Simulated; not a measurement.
Computed results, one entry a study.

**Polarisability and absorbance of two-dimensional NiS (model structure)**

The cell holds 4 atoms: 2 Ni and 2 S. Cell: a = 3.921 Å, b = 3.921 Å, c = 17.440 Å, α = 90.0°, β = 90.0°, γ = 90.0°. All Se replaced by S in a single layer of NiSe. Vacuum lies along c.

```xyz
4
Lattice="3.9211 0.0000 0.0000 0.0000 3.9211 0.0000 0.0000 0.0000 17.4400" Properties=species:S:1:pos:R:3
Ni    1.9606    0.0000    8.7200
Ni    0.0000    1.9606    8.7200
S     0.0000    0.0000    9.9391
S     1.9606    1.9606    7.5009
```

- method: DFT, PBE+U, plane-wave PAW, default files, scalar-relativistic, independent-particle optical response without local fields (and 2 further levels or steps)
- program: unnamed code
- settings of one run: response mesh 16×16×1, line width 0.1 eV, carrier damping 0.1 eV, cutoff 420 eV, Fermi-Dirac occupations, smearing width 0.05 eV, geometry relaxed, collinear spin, starting moments 1 1 0 0 μB
- cost: 3 runs, 2.3 min in all on 4 threads of AMD EPYC 9R45, shared host (the runs of this entry)
- notes: In doubt: warnings of the run leave room for a lower electronic state (in some of the runs), so energies may not be the lowest and differences between runs may mislead. The run is spin-polarised, with a total moment of 1.92 μB a cell (absolute 2.08). Values taken over the cell’s volume include its vacuum. The program’s warnings: filled band counts differ across k points, optics band completion and optics on partly filled bands. The Fermi-Dirac width of 0.05 eV acts as an electron temperature of 580 K in the carriers’ term. The carriers’ damping of 0.1 eV is typed, not computed; it shapes the response at the lowest energies. The magnetic state comes from one start and need not be the lowest.
- gap on the path: 0 eV
- strongest absorbance peak: 9.57 eV
- peak absorbance: 13.4 %

At this level (PBE+U, independent particles) the NiS sheet is metallic or nearly so and absorbs 3.4 % of green light at normal incidence. In the base run the highest peak of the absorbance, the carriers’ rise at the lowest energies apart, is 13.4 % of normally incident light, at 9.57 eV (E ∥ x, up to 15 eV).

[Logs are printed without paths, hosts, clocks, repeated set-up lines and the standing remarks that a program may print on its own settings, such as how far it seeks lower states.]

[Hosts, paths, dates, database ids (printed as entryN), source tags and the programs' standing remarks are cut or masked in the printed files.]
